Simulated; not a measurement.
# ZrO2 (P2_1/c): O_i (6-fold void), q = +1

Wanted: the geometry of O_i (6-fold void) at charge +1 in ZrO2 (P2_1/c), and the states that it brings. We take a cell of 96 host atoms with 1 O put in.

Method: plane-wave PAW DFT, r2SCAN; relaxation and single points of a defect supercell at fixed charge in a uniform background.

### 1. Set-up

The cell holds 97 atoms: 32 Zr and 65 O. Cell: a = 10.304 Å, b = 10.454 Å, c = 10.658 Å, α = 90.0°, β = 99.4°, γ = 90.0°. It derives from ZrO2 (space group P2_1/c). Nearest the centre at fractional (0.435, 0.018, 0.234): O97 at 0.00 Å, Zr25 at 2.03 Å, O54 at 2.03 Å, O36 at 2.03 Å, O9 at 2.03 Å, O35 at 2.17 Å, O53 at 2.21 Å, O32 at 2.62 Å. The cell carries charge +1.

Screening for the image-charge correction: ε∞ = principal values (4.99, 5.46, 5.48), ε0 = principal values (17.55, 22.75, 24.92), computed on the host (DFPT, PBEsol, on the r2SCAN cell), and a cell off the functional's own equilibrium shifts the ionic part.

The cell's shortest repeat is 10.3 Å.

The run is spin-polarised, with the moment locked to 1 μB.

### 2. Geometry, r2SCAN

Each atom starts 0.05 Å or so off its site in a random direction. Forces are taken at one point at (¼, ¼, ¼). The cell holds 1 electron fewer than the neutral one, with a uniform background that keeps it neutral on the whole. The electron count is odd, so at least one spin is unpaired; this run locks the moment at 1 μB.

qp1_M1.relax/input.yaml

```yaml
crystal:
  lattice:
    - [10.30448712, 0.0, 0.00352834]
    - [0.0, 10.45403705, 0.0]
    - [-1.74354127, 0.0, 10.51483505]
  atoms:
    - { symbol: Zr, position: [0.36192815, 0.47894413, 0.39512011] }
    - { symbol: Zr, position: [0.36192815, 0.27105587, 0.14512011] }
    - { symbol: Zr, position: [0.13807185, 0.22894413, 0.35487989] }
    - { symbol: Zr, position: [0.13807185, 0.02105587, 0.10487989] }
    - { symbol: O, position: [0.0346024, 0.08315554, 0.42201239] }
    - { symbol: O, position: [0.0346024, 0.16684446, 0.17201239] }
    - { symbol: O, position: [0.27519842, 0.12868602, 0.01104655] }
    - { symbol: O, position: [0.22480158, 0.37868602, 0.23895345] }
    - { symbol: O, position: [0.27519842, 0.12131398, 0.26104655] }
[... 1 atom line left out ...]
    - { symbol: O, position: [0.4653976, 0.33315554, 0.32798761] }
    - { symbol: O, position: [0.4653976, 0.41684446, 0.07798761] }
[... 4 atom lines left out ...]
    - { symbol: O, position: [0.0346024, 0.08315554, 0.92201239] }
[... 1 atom line left out ...]
    - { symbol: O, position: [0.27519842, 0.12868602, 0.51104655] }
[... 2 atom lines left out ...]
    - { symbol: O, position: [0.22480158, 0.37131398, 0.98895345] }
[... 2 atom lines left out ...]
    - { symbol: Zr, position: [0.36192815, 0.97894413, 0.39512011] }
    - { symbol: Zr, position: [0.36192815, 0.77105587, 0.14512011] }
    - { symbol: Zr, position: [0.13807185, 0.72894413, 0.35487989] }
[... 3 atom lines left out ...]
    - { symbol: O, position: [0.27519842, 0.62868602, 0.01104655] }
    - { symbol: O, position: [0.22480158, 0.87868602, 0.23895345] }
    - { symbol: O, position: [0.27519842, 0.62131398, 0.26104655] }
    - { symbol: O, position: [0.22480158, 0.87131398, 0.48895345] }
    - { symbol: O, position: [0.4653976, 0.83315554, 0.32798761] }
    - { symbol: O, position: [0.4653976, 0.91684446, 0.07798761] }
    - { symbol: Zr, position: [0.36192815, 0.97894413, 0.89512011] }
[... 8 atom lines left out ...]
    - { symbol: O, position: [0.22480158, 0.87131398, 0.98895345] }
    - { symbol: O, position: [0.4653976, 0.83315554, 0.82798761] }
    - { symbol: O, position: [0.4653976, 0.91684446, 0.57798761] }
[... 2 atom lines left out ...]
    - { symbol: Zr, position: [0.63807185, 0.22894413, 0.35487989] }
    - { symbol: Zr, position: [0.63807185, 0.02105587, 0.10487989] }
    - { symbol: O, position: [0.5346024, 0.08315554, 0.42201239] }
    - { symbol: O, position: [0.5346024, 0.16684446, 0.17201239] }
    - { symbol: O, position: [0.77519842, 0.12868602, 0.01104655] }
    - { symbol: O, position: [0.72480158, 0.37868602, 0.23895345] }
    - { symbol: O, position: [0.77519842, 0.12131398, 0.26104655] }
[... 6 atom lines left out ...]
    - { symbol: Zr, position: [0.63807185, 0.02105587, 0.60487989] }
    - { symbol: O, position: [0.5346024, 0.08315554, 0.92201239] }
    - { symbol: O, position: [0.5346024, 0.16684446, 0.67201239] }
    - { symbol: O, position: [0.77519842, 0.12868602, 0.51104655] }
[... 5 atom lines left out ...]
    - { symbol: Zr, position: [0.86192815, 0.97894413, 0.39512011] }
[... 1 atom line left out ...]
    - { symbol: Zr, position: [0.63807185, 0.72894413, 0.35487989] }
[... 2 atom lines left out ...]
    - { symbol: O, position: [0.5346024, 0.66684446, 0.17201239] }
[... 1 atom line left out ...]
    - { symbol: O, position: [0.72480158, 0.87868602, 0.23895345] }
[... 1 atom line left out ...]
    - { symbol: O, position: [0.72480158, 0.87131398, 0.48895345] }
[... 1 atom line left out ...]
    - { symbol: O, position: [0.9653976, 0.91684446, 0.07798761] }
[... 9 atom lines left out ...]
    - { symbol: O, position: [0.72480158, 0.87131398, 0.98895345] }
[... 2 atom lines left out ...]
    - { symbol: O, position: [0.435378, 0.017799, 0.233722] }
  host:
    repeats: [2, 2, 2]
    atoms:
      - { symbol: Zr, position: [0.7238563, 0.95788826, 0.79024022] }
      - { symbol: Zr, position: [0.7238563, 0.54211174, 0.29024022] }
      # ... 10 more atoms of the perfect host
total_charge: 1
basis:
  ecutwfc: 500
  xc_grid: 2
hamiltonian:
  xc: r2scan
  pseudopotentials: { kind: paw, paw: { folder: soft_1 } }
kpoints:
  mp_grid: { grid: [1, 1, 1], shift: [0.25, 0.25, 0.25] }
magnetization:
  spin_polarized: true
  initial_magnetization: 1
  spin_locking: { lock_magnetization: hard }
scf:
  occupations: { method: fixed }
  max_iter: 80
output:
  forces: true
  charged_corrections:
    epsilon: [[5.41, 0.0, 0.17], [0.0, 5.46, 0.0], [0.17, 0.0, 5.06]]
    static_epsilon: [[24.57, 0.0, 1.56], [0.0, 22.75, 0.0], [1.56, 0.0, 17.9]]
    defect_position: [0.435378, 0.017799, 0.233722]
relax:
  f_tol: 0.02
  max_steps: 80
  random_displacement: { amplitude: 0.05, seed: 7796 }
checkpoint:
  write: "../qp1_M1.relax.run"
  compress: false
  write_wavefunctions: true
  write_every: 100000
```

Command:

```sh
$ dft run input.yaml --threads 6 --pin off --max-ram 37683MiB --backend cuda --events-out ev --progress --plain --runs-dir out
```

Numbers of over 12 decimals in the logs are rounded to 6 here.

The log of the run:

```text
[... repeated set-up lines and file paths are left out, and long positions are rounded to six places ...]
Warning: This run holds its total moment fixed (magnetization.spin_locking.lock_magnetization: hard) and mixes its density by anderson or broyden (scf.mixing.algorithm, typed or taken by auto). [...]
Engine: dft, x86_64-unknown-linux-gnu
Pseudopotentials: kind: paw
Pseudopotential: Zr, paw, valence charge 12, recommended cutoff 500 eV (meta_gga), soft_1/Zr.paw
Pseudopotential: O, paw, valence charge 6, recommended cutoff 500 eV (meta_gga), soft_1/O.paw
Functional definition: r2SCAN
  parameter k0 = 0.174
  parameter k1 = 0.065
  parameter a1 = 4.9479
  exchange = r2scan_x(k0 = k0, k1 = k1, a1 = a1)
  correlation = r2scan_c
device memory: the entry about to start is reckoned to put 9.9 GiB on a device that reports 72.4 GiB free
GPU FFT provider: cuFFT
GPU libraries: cuBLAS 13.8.2, cuFFT 12.4.0, cuSOLVER 12.3.4
Crystal: 97 atoms, lattice volume = 1132.759 Å³
Basis set: ecut = 500 eV, 28759 PW (Γ), exchange–correlation on 160×160×160 points (8 copies of the dense FFT grid, shifted against one another)
Bands: 484, of which v1, the nominal top of the filled ones, is band 387 counted from 1 (386 counted from 0)
Symmetry: 1 space group operations
k-points: 1
Non-local potential: Zr, projectors of the file, l = 0: 3, l = 1: 2, l = 2: 2, l = 3: 1
Non-local potential: O, projectors of the file, l = 0: 2, l = 1: 2, l = 2: 1
PAW form: soft (Blöchl's): semilocal exchange-correlation on the pseudo side does not see the compensation charge
PAW frozen core: Zr, regenerated for the run's functional (the file was generated under x = pbe(κ = 0.804, μ = 0.219515), c = pbe(β = 0.066725))
PAW frozen core: O, regenerated for the run's functional (the file was generated under x = pbe(κ = 0.804, μ = 0.219515), c = pbe(β = 0.066725))
PAW one-centre angular grid: Zr, 590 points (default); XC on 160 Gauss nodes
PAW one-centre angular grid: O, 302 points (default); XC on 160 Gauss nodes
Initial density: superposition of atomic densities (chi_scale 0.1, normalization cell, long waves kept (reshape's long-wave potential 0.23 eV rms))
Starting moments: Σ|m| = 1 μB on 97 of 97 sites
Initial wavefunctions: pseudopotential atomic-orbital guess
GPU buffer pool allocated for 512000 grid points (all kernels)
GPU transforms: local potential: pruned to the plane-wave sphere, on 75×80×80; band sums: pruned to the plane-wave sphere, on 80×80×80
Functional: x = r2scan, c = r2scan; τ floored in thin density (d = 2e-4 eV/Å³)
SCF iter   1: F=—  HF=-171396.679654 eV  |F-HF|=—  |Δ(HF+E_count)|=         —  Δρ=4.17e-2 (↑3.56e-2 ↓4.17e-2)  dr2=8.36e1  dr2_τ=2.45e0  dr2_m=6.00e-1  M=1.000 μB ∫|m|=1.079 μB  β_m=1.20  ethr=3.10e-3  ⟨swp⟩=5.0  Hψ=2652  notcnv=0  defer=188
preconditioner: auto → Resta (q_TF=auto, 2.560 Å⁻¹)  ε∞=5.1  [insulator: Δε(μ)=0.400 eV  Ē_g=12.363 eV  n_scr=316 (ndim 8)  ℏωp=25.1 eV  f_vac=0.000  ε∞_Penn≈5.1]
spin=Collinear: Resta preconditioning applied to the charge; magnetization (m = ρ↑ − ρ↓) channel mixes plain (no charge-response kernel on spin).
SCF iter   2: F=—  HF=-171391.319964 eV  |F-HF|=—  |Δ(HF+E_count)|=    5.36e0  Δρ=2.31e-2 (↑2.31e-2 ↓2.31e-2)  dr2=2.53e1  dr2_τ=3.83e-1  dr2_m=3.64e-2  M=1.000 μB ∫|m|=1.154 μB  β_m=1.20  ethr=3.10e-3  ⟨swp⟩=5.0  Hψ=1571  notcnv=0  defer=189  κ⁻¹=1.0e0(r=1)
SCF iter   3: F=—  HF=-171393.181374 eV  |F-HF|=—  |Δ(HF+E_count)|=    1.86e0  Δρ=1.60e-2 (↑1.56e-2 ↓1.60e-2)  dr2=9.44e0  dr2_τ=1.32e-1  dr2_m=2.02e-2  M=1.000 μB ∫|m|=1.313 μB  β_m=1.20  ethr=3.10e-3  ⟨swp⟩=2.0  Hψ=1233  notcnv=0  defer=189  κ⁻¹=7.8e-2(r=2)
SCF iter   4: F=—  HF=-171394.080467 eV  |F-HF|=—  |Δ(HF+E_count)|=   8.99e-1  Δρ=7.97e-3 (↑7.71e-3 ↓7.97e-3)  dr2=2.29e0  dr2_τ=3.44e-2  dr2_m=2.29e-2  M=1.000 μB ∫|m|=1.466 μB  β_m=1.20  ethr=1.22e-3  ⟨swp⟩=2.5  Hψ=1556  notcnv=0  defer=191  κ⁻¹=1.9e-2(r=3)
SCF iter   5: F=—  HF=-171394.153715 eV  |F-HF|=—  |Δ(HF+E_count)|=   7.32e-2  Δρ=4.21e-3 (↑4.21e-3 ↓3.49e-3)  dr2=4.95e-1  dr2_τ=8.50e-3  dr2_m=2.26e-2  M=1.000 μB ∫|m|=1.869 μB  β_m=1.20  ethr=2.96e-4  ⟨swp⟩=2.5  Hψ=1303  notcnv=0  defer=191  κ⁻¹=8.7e-3(r=4)
SCF iter   6: F=—  HF=-171394.219012 eV  |F-HF|=—  |Δ(HF+E_count)|=   6.53e-2  Δρ=3.15e-3 (↑3.15e-3 ↓2.41e-3)  dr2=2.01e-1  dr2_τ=3.90e-3  dr2_m=1.60e-2  M=1.000 μB ∫|m|=2.100 μB  β_m=1.20  ethr=6.41e-5  ⟨swp⟩=3.0  Hψ=1556  notcnv=0  defer=191  κ⁻¹=3.6e-3(r=5)
SCF iter   7: F=—  HF=-171394.261059 eV  |F-HF|=—  |Δ(HF+E_count)|=   4.20e-2  Δρ=2.23e-3 (↑2.23e-3 ↓2.22e-3)  dr2=1.08e-1  dr2_τ=1.77e-3  dr2_m=2.41e-3  M=1.000 μB ∫|m|=2.206 μB  β_m=1.20  ethr=2.60e-5  ⟨swp⟩=3.0  Hψ=1306  notcnv=0  defer=191  κ⁻¹=6.1e-4(r=6)
SCF iter   8: F=—  HF=-171394.329541 eV  |F-HF|=—  |Δ(HF+E_count)|=   6.85e-2  Δρ=1.25e-3 (↑1.18e-3 ↓1.25e-3)  dr2=3.03e-2  dr2_τ=6.00e-4  dr2_m=8.39e-4  M=1.000 μB ∫|m|=2.291 μB  β_m=1.20  ethr=1.40e-5  ⟨swp⟩=3.0  Hψ=1720  notcnv=0  defer=191  κ⁻¹=2.0e-4(r=7)
SCF iter   9: F=—  HF=-171394.356454 eV  |F-HF|=—  |Δ(HF+E_count)|=   2.69e-2  Δρ=5.03e-4 (↑4.86e-4 ↓5.03e-4)  dr2=6.14e-3  dr2_τ=8.82e-5  dr2_m=1.42e-4  M=1.000 μB ∫|m|=2.290 μB  β_m=1.20  ethr=3.91e-6  ⟨swp⟩=3.0  Hψ=1621  notcnv=0  defer=191  κ⁻¹=8.6e-5(r=8)
SCF iter  10: F=—  HF=-171394.361296 eV  |F-HF|=—  |Δ(HF+E_count)|=   4.84e-3  Δρ=2.70e-4 (↑1.96e-4 ↓2.70e-4)  dr2=1.59e-3  dr2_τ=3.17e-5  dr2_m=7.66e-5  M=1.000 μB ∫|m|=2.303 μB  β_m=1.20  ethr=7.94e-7  ⟨swp⟩=3.0  Hψ=1400  notcnv=0  defer=191  κ⁻¹=9.4e-5(r=8)
SCF iter  11: F=—  HF=-171394.362367 eV  |F-HF|=—  |Δ(HF+E_count)|=   1.07e-3  Δρ=1.92e-4 (↑1.62e-4 ↓1.92e-4)  dr2=6.36e-4  dr2_τ=1.57e-5  dr2_m=4.60e-5  M=1.000 μB ∫|m|=2.304 μB  β_m=1.20  ethr=2.05e-7  ⟨swp⟩=2.0  Hψ=1301  notcnv=0  defer=191  κ⁻¹=4.5e-5(r=8)
SCF iter  12: F=—  HF=-171394.363748 eV  |F-HF|=—  |Δ(HF+E_count)|=   1.38e-3  Δρ=1.22e-4 (↑1.03e-4 ↓1.22e-4)  dr2=1.98e-4  dr2_τ=4.69e-6  dr2_m=4.11e-5  M=1.000 μB ∫|m|=2.303 μB  β_m=1.20  ethr=8.23e-8  ⟨swp⟩=3.0  Hψ=1496  notcnv=0  defer=191  κ⁻¹=5.4e-5(r=8)
SCF iter  13: F=—  HF=-171394.364426 eV  |F-HF|=—  |Δ(HF+E_count)|=   6.77e-4  Δρ=9.45e-5 (↑6.82e-5 ↓9.45e-5)  dr2=1.20e-4  dr2_τ=1.78e-6  dr2_m=2.85e-5  M=1.000 μB ∫|m|=2.302 μB  β_m=1.20  ethr=2.56e-8  ⟨swp⟩=3.0  Hψ=1499  notcnv=0  defer=191  κ⁻¹=4.1e-5(r=8)
SCF iter  14: F=—  HF=-171394.364660 eV  |F-HF|=—  |Δ(HF+E_count)|=   2.34e-4  Δρ=7.57e-5 (↑5.79e-5 ↓7.57e-5)  dr2=8.15e-5  dr2_τ=1.12e-6  dr2_m=1.57e-5  M=1.000 μB ∫|m|=2.301 μB  β_m=1.20  ethr=1.55e-8  ⟨swp⟩=3.0  Hψ=1303  notcnv=0  defer=191  κ⁻¹=9.9e-5(r=8)
[...]
SCF iter   3: F=—  HF=-171399.366546 eV  |F-HF|=—  |Δ(HF+E_count)|=   1.36e-3  Δρ=4.09e-5 (↑4.08e-5 ↓4.09e-5)  dr2=3.82e-5  dr2_τ=8.53e-7  dr2_m=7.86e-8  M=1.000 μB ∫|m|=1.195 μB  β_m=1.20  ethr=1.38e-8  ⟨swp⟩=2.0  Hψ=1043  notcnv=0  defer=187  κ⁻¹=2.4e-2(r=2)
SCF iter   4: F=—  HF=-171399.366550 eV  |F-HF|=—  |Δ(HF+E_count)|=   4.41e-6  Δρ=1.75e-5 (↑1.75e-5 ↓1.74e-5)  dr2=7.45e-6  dr2_τ=1.86e-7  dr2_m=2.88e-8  M=1.000 μB ∫|m|=1.195 μB  β_m=1.20  ethr=4.95e-9  ⟨swp⟩=2.0  Hψ=1297  notcnv=0  defer=187  κ⁻¹=4.0e-3(r=3)
SCF iter   5: F=—  HF=-171399.366552 eV  |F-HF|=—  |Δ(HF+E_count)|=   1.91e-6  Δρ=6.27e-6 (↑5.79e-6 ↓6.27e-6)  dr2=1.08e-6  dr2_τ=2.31e-8  dr2_m=2.32e-8  M=1.000 μB ∫|m|=1.195 μB  β_m=1.20  ethr=9.64e-10  ⟨swp⟩=2.0  Hψ=1394  notcnv=0  defer=187  κ⁻¹=4.3e-4(r=4)
SCF iter   6: F=—  HF=-171399.366552 eV  |F-HF|=—  |Δ(HF+E_count)|=   2.56e-7  Δρ=3.36e-6 (↑3.34e-6 ↓3.36e-6)  dr2=3.11e-7  dr2_τ=6.33e-9  dr2_m=2.96e-9  M=1.000 μB ∫|m|=1.195 μB  β_m=1.20  ethr=1.40e-10  ⟨swp⟩=2.0  Hψ=1287  notcnv=0  defer=187  κ⁻¹=1.4e-4(r=5)
SCF iter   7: F=—  HF=-171399.366552 eV  |F-HF|=—  |Δ(HF+E_count)|=   1.12e-7  Δρ=1.69e-6 (↑1.46e-6 ↓1.69e-6)  dr2=5.43e-8  dr2_τ=1.54e-9  dr2_m=2.12e-9  M=1.000 μB ∫|m|=1.195 μB  β_m=1.20  ethr=1.29e-11  ⟨swp⟩=3.0  Hψ=2522  notcnv=0  κ⁻¹=3.0e-5(r=6)
SCF iter   8: F=-171399.366553 eV  HF=-171399.366553 eV  |F-HF|=7.92e-9  |Δ(HF+E_count)|=   2.12e-8  Δρ=7.49e-7 (↑7.49e-7 ↓7.41e-7)  dr2=1.14e-8  dr2_τ=3.32e-10  dr2_m=1.23e-10  M=1.000 μB ∫|m|=1.195 μB  ethr=7.02e-12  ⟨swp⟩=3.0  Hψ=2165  notcnv=0
SCF 14 converged in 8 iterations: F = -171399.366553 eV  dr2 = 1.14e-8
relax step  14: F+E_penalty+E_count = -171399.36655252 eV  Δ(F+E_penalty+E_count) = -3.579e-4 eV  max|allowed force component| = 1.352e-2 eV/Å  Δτ_max = 0.0025 Å  (8 SCF iters, accepted)
NSCF: frozen V_eff on 1 k-points
the band table was solved once a step of the walk had ended and its energy, with any forces and stress, was formed, with the checks that follow a solve (5116 applications of the Hamiltonian). They found nothing against the state; [...]
iter 1 solved again at ethr=1.51e-12 eV; its pass at ethr=3.10e-3 eV (dr2=1.16e-8 eV) is discarded
SCF iter   1: F=—  HF=-171399.366553 eV  |F-HF|=—  |Δ(HF+E_count)|=         —  Δρ=7.49e-7 (↑7.49e-7 ↓7.40e-7)  dr2=1.14e-8  dr2_τ=3.32e-10  dr2_m=1.23e-10  M=1.000 μB ∫|m|=1.195 μB  β_m=1.20  ethr=1.51e-12  ⟨swp⟩=2.0  Hψ=3459  notcnv=0
SCF iter   2: F=-171399.366553 eV  HF=-171399.366553 eV  |F-HF|=5.09e-9  |Δ(HF+E_count)|=   4.05e-9  Δρ=5.46e-7 (↑5.44e-7 ↓5.46e-7)  dr2=6.47e-9  dr2_τ=1.61e-10  dr2_m=7.61e-12  M=1.000 μB ∫|m|=1.195 μB  ethr=1.47e-12  ⟨swp⟩=2.0  Hψ=1749  notcnv=0
SCF 15 converged in 2 iterations: F = -171399.366553 eV  dr2 = 6.47e-9
NSCF: frozen V_eff on 1 k-points
the band table was solved once a step of the walk had ended and its energy, with any forces and stress, was formed, with the checks that follow a solve (3612 applications of the Hamiltonian). They found nothing against the state; [...]
SCF converged after 2 iterations
Stability not checked: this state was not tested for a lower state beside it, because the mixer in use, unlike msr1, does not test its closes by its own steps (another_mixer; see scf.mixing.algorithm and scf.lower_state_search)
Magnetization: 1.0000 μB (387.0000 up, 386.0000 down)
Absolute magnetization: 1.1966 μB (∫|ρ↑−ρ↓|, with the PAW one-centre terms)
Spin contamination: 0.0066 ħ² per cell (⟨S²⟩ above its minimum at these occupations)
Per-site moments (μB) at R_I (Å): [(0.000274694, 0.850391), (-0.00106142, 0.842599), (-7.976895284119485e-5, 0.839598), [... 94 left out ...]
Free energy (F): -171399.366553 eV
Harris-Foulkes:  -171399.366553 eV  (|F-HF|=5.09e-9)
Internal energy: -171399.366553 eV  (E = F + TS)
E sigma→0 (E₀):  -171399.366553 eV
Fermi energy:    10.078352 (↑ 10.078352, ↓ 10.012021) eV
--- Per-component energies (eV) ---
  E_band       = -3609.012563
  E_kinetic    = 21195.701368
  E_local      = -39996.077894  (includes V_loc(G=0)·N_el)
  E_nonlocal   = 5647.260707
  E_hartree    = 13945.387452
  E_xc         = -9448.798137
  E_vxc        = -13203.854738  (∫ρ·V_xc dr)
  E_paw        = -106080.656193  (= ΣΔE_a)
  E_vpaw       = -5949.698110  (= ΣTr[D̂ρ^β])
  E_aug_tail   = 0.017319  (compensation charges beyond the density's cutoff)
  E_vtau       = 806.863801  (kinetic-family band-sum trace: ∫τ·v_τ [+ j·A + Jᵃ·Aᵃ] dr)
  E_ewald      = -56654.853262
  E_core_change = -7.347912  (= ΣΔE_core)
  E_smearing   = -0.000000  (= −TS)
  E_closure    = 0.000000  (closes the sum)
  E_deformation_potential = 20.217535  (in the stress; not in F)
  Σ components = -171399.366553   (vs F -171399.366553, Δ=0.00e0)
--- Forces (eV/Å), atoms counted from 1 ---
  atom   1  Zr     0.00404144     0.00111103     0.00185451
  atom   2  Zr    -0.00599593    -0.00736138     0.00093217
  [... 6 atoms left out ...]
  atom   9  O      0.00097791     0.00397811    -0.00321574
  [... 15 atoms left out ...]
  atom  25  Zr     0.01065748    -0.00848162    -0.00955370
  atom  26  Zr     0.00672147     0.00160933    -0.00079546
  [... 5 atoms left out ...]
  atom  32  O     -0.00158066    -0.00183480     0.00166858
  [... 2 atoms left out ...]
  atom  35  O     -0.00751280     0.00529416     0.00170042
  atom  36  O      0.00088543    -0.00048348    -0.00303355
  [... 15 atoms left out ...]
  atom  52  Zr    -0.00940928    -0.00125141     0.00967520
  atom  53  O      0.00324758     0.00217683     0.00705619
  atom  54  O      0.01352520     0.00131379    -0.00531304
  [... 42 atoms left out ...]
  atom  97  O     -0.00910181     0.00116839    -0.00122890
  max |Σ_I F_I| component: 3.08e-3 eV/Å
--- Charged-cell corrections in eV (Makov–Payne, q = +1.000 e, ε = [[24.570, 0.000, 1.560], [0.000, 22.750, 0.000], [1.560, 0.000, 17.900]]) ---
  F (periodic)     = -171399.366553  (uncorrected; the corrections below are reported, never added to it)
  E_corr1          = +0.090423  (monopole, q²α_M/2ε̄L, of the cell on which ε is isotropic)
  F Makov-Payne    = -171399.276130  (F + E_corr1; no measured alignment; for a localised charge, not one spread in a band: unchecked)
  no potential alignment in this run, which stands beside a crystal: run the host's input off dft write-host-input, and read the two finished runs by dft place-levels (neither reads a slab, a wire or a sheet, whose cell leaves a vacuum)
--- Band table (eV) ---
  k-point 0 ↑: bands = ["-39.0838", "-39.0120", "-38.9446", "-38.9296", [... 476 left out ...] "17.5338", "17.5668", "17.6143", "17.6458"]
  k-point 0 ↓: bands = ["-39.0859", "-39.0234", "-38.9479", "-38.9312", [... 476 left out ...] "17.5444", "17.5691", "17.6189", "17.6498"]
--- Relaxed structure (14 steps of the walk, 12 accepted, 0 SCFs on fresh bases) ---
  F+E_penalty+E_count = -171399.36655252 eV   max|allowed force component| = 1.352e-2 eV/Å
  atoms:
    - { symbol: Zr, position: [0.362011, 0.479480, 0.395813] }
    - { symbol: Zr, position: [0.343517, 0.280218, 0.143309] }
    [... 6 atoms left out ...]
    - { symbol: O, position: [0.269172, 0.127207, 0.262166] }
    [... 15 atoms left out ...]
    - { symbol: Zr, position: [0.364069, 0.982368, 0.392404] }
    - { symbol: Zr, position: [0.360475, 0.767777, 0.144995] }
    [... 5 atoms left out ...]
    - { symbol: O, position: [0.226583, 0.880729, 0.237366] }
    [... 2 atoms left out ...]
    - { symbol: O, position: [0.466081, 0.833002, 0.326011] }
    - { symbol: O, position: [0.474489, 0.896934, 0.062305] }
    [... 15 atoms left out ...]
    - { symbol: Zr, position: [0.647246, 0.008413, 0.097640] }
    - { symbol: O, position: [0.529323, 0.099959, 0.434234] }
    - { symbol: O, position: [0.520012, 0.160456, 0.171104] }
    [... 42 atoms left out ...]
    - { symbol: O, position: [0.502040, 0.040818, 0.221661] }
```

Elapsed: 41 s, on 1 × NVIDIA H100 80GB HBM3 with 6 threads of AMD EPYC 7R13 (Zen 3), shared host; peak memory 3.2 GiB; 79 s of CPU time.

(Part 1 of 2 ends here.)

[Logs are printed without paths, hosts, clocks, repeated set-up lines and the standing remarks that a program may print on its own settings, such as how far it seeks lower states.]

[Hosts, paths, dates, database ids (printed as entryN), source tags and the programs' standing remarks are cut or masked in the printed files.]

[A defect's name tells the site on which it was built; relaxed atoms can leave that site.]

[For some hosts the program warned that the k-mesh of the response run may be too coarse for force constants and the static dielectric constant; such warnings are not shown here.]
